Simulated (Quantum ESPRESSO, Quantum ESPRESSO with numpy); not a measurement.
```
HfO2: polar coupling, polarons and model mobilities
1.0
     3.55807    0.00000    0.00000
     0.00000    3.55807    0.00000
     0.00000    0.00000    5.13988
Hf O
2 4
Direct
  0.50000 0.50000 0.50000
  0.00000 0.00000 0.00000
  0.00000 0.50000 0.70241
  0.50000 0.00000 0.79759
  0.50000 0.00000 0.29759
  0.00000 0.50000 0.20241
# method: DFT PBEsol, scalar-relativistic, plane waves, GBRV ultrasoft pseudopotentials
# program: Quantum ESPRESSO 7.5 and Quantum ESPRESSO with numpy post-processing
# settings of one run: cutoff 45 Ry, 6×6×4 k-mesh, fixed occupations, acoustic sum rule “simple”, q direction (0, 0, 1)
# notes: The continuum model cannot tell whether a carrier traps itself on a few atoms, as holes do in many halides and oxides. These are closed-form models on parabolic, isotropic bands, good for trends. They leave out intervalley, optical deformation and piezoelectric scattering, so where polar coupling is weak the mobilities can be several times too high, for holes up to ten times. Semilocal functionals usually give gaps that are too small, and light masses that are too light along with them. Spin–orbit coupling is left out, which can shift and split bands of the heavier elements.
# electron polaron: α = 2.23, binding 174 meV, Hellwarth mobility (polar modes) 18 cm²/Vs at 300 K
# hole polaron: α = 5.47, binding 457 meV, Hellwarth mobility (polar modes) 1.36 cm²/Vs at 300 K
# electron hydrogenic level: 3.01 meV, effective-mass donor or acceptor, conductivity mass and static constant
# electron bohr radius: 38.7 Å
# hole hydrogenic level: 6.59 meV, effective-mass donor or acceptor, conductivity mass and static constant
# hole bohr radius: 17.7 Å
# Wannier exciton binding: 305, 2.07 meV, with eps_inf and with eps_static
```

Wall times in the study that this comes from, which may hold more runs than are used here (PBEsol, HfO2, 6 atoms, cutoff 45 Ry), on shared hosts:

| program | run | k-mesh | dense mesh | hardware | runs | wall time |
| --- | --- | --- | --- | --- | --- | --- |
| Quantum ESPRESSO's pw.x | SCF | 6×6×4 | – | 8 MPI ranks of Arm Neoverse V1 | 2 | 7.8 to 12 s each |
| Quantum ESPRESSO's pw.x | cell relaxation | 6×6×4 | – | 8 MPI ranks of Arm Neoverse V1 | 1 | 72 s |
| Quantum ESPRESSO's pw.x | states at fixed density | 14×14×10 | 14×14×10 | 8 MPI ranks of Arm Neoverse V1 | 1 | 20 s |
| Quantum ESPRESSO's pw.x | bands at fixed density | – | – | 8 MPI ranks of Arm Neoverse V1 | 4 | 3.2 to 26 s each |
| Quantum ESPRESSO's ph.x | phonons by linear response | 6×6×4 | – | 8 MPI ranks of Arm Neoverse V1 | 1 | 7.1 min |
| Quantum ESPRESSO's dynmat.x | zone-centre modes, IR and Raman | 6×6×4 | – | 1 thread of Arm Neoverse V1 | 3 | 0.45 to 0.46 s each |

Each time is that of one step. Some steps read the files of earlier runs, which need not all be listed here.

[Launcher and loader lines and one remark on files are left out of these logs.]

[Logs are printed without paths, hosts, clocks, repeated set-up lines and the standing remarks that a program may print on its own settings, such as how far it seeks lower states.]

[Hosts, paths, dates, database ids (printed as entryN), source tags and the programs' standing remarks are cut or masked in the printed files.]
